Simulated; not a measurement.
The compound is LiVS2 (P-3m1).

Symmetry: P-3m1, No. 164, trigonal system. Conventional cell: a = 3.380 Å, b = 3.380 Å, c = 6.138 Å, α = 90.00°, β = 90.00°, γ = 120.00°. Nearest to Li lie 6 S at 2.54 Å. Nearest to V lie 6 S at 2.43 Å. S has 3 V at 2.43 Å and 3 Li at 2.54 Å nearest. Farther neighbours and most contacts between anions are not listed.

```xyz
4
Lattice="2.3902 0.0000 -2.3902 -2.3902 2.3902 0.0000 3.5438 3.5438 3.5438" Properties=species:S:1:pos:R:3 pbc="T T T"
Li    1.7719    1.7719    1.7719
V     0.0000    0.0000    0.0000
S     0.0361    2.4263    0.0361
S     3.5078    3.5078    1.1175
```

The cell and positions come from the Crystallography Open Database and are kept as given unless a step says otherwise. PAW set soft_2, made with PBE.

A constrained-RPA run (non-magnetic LDA; V t2g, bands v1 to c2, 6×6×4 mesh, medium accuracy) builds 3 functions on bands 2.2 eV wide, with 2.0 electrons in the window. The bare on-site interaction is 13.9 eV and the bare J 0.47 eV.

Q: Estimate U, U′ and J.

On the V t2g shell, U = 2.09 eV (15 % of the bare value), U′ = 1.39 eV, J = 0.34 eV.

The parent state is non-magnetic and the interaction static (zero frequency); U depends on the window and the orbitals, so it belongs to this model alone.

Measured cost: 2.1 min on 4 threads of Arm Neoverse V1, shared host (SCF and constrained RPA, LDA, LiVS2, 4 atoms, k-mesh 12×12×4, cutoff 420 eV, screening k-mesh 6×6×4).

[Paths, hosts, dates, memory and timing lines, banners, echoed tables and standing remarks are left out of the program output.]

[Logs are printed without paths, hosts, clocks, repeated set-up lines and the standing remarks that a program may print on its own settings, such as how far it seeks lower states.]

[Runs of the session that timed out or met a known fault of the program may be left out.]

[Hosts, paths, dates, database ids (printed as entryN), source tags and the programs' standing remarks are cut or masked in the printed files.]
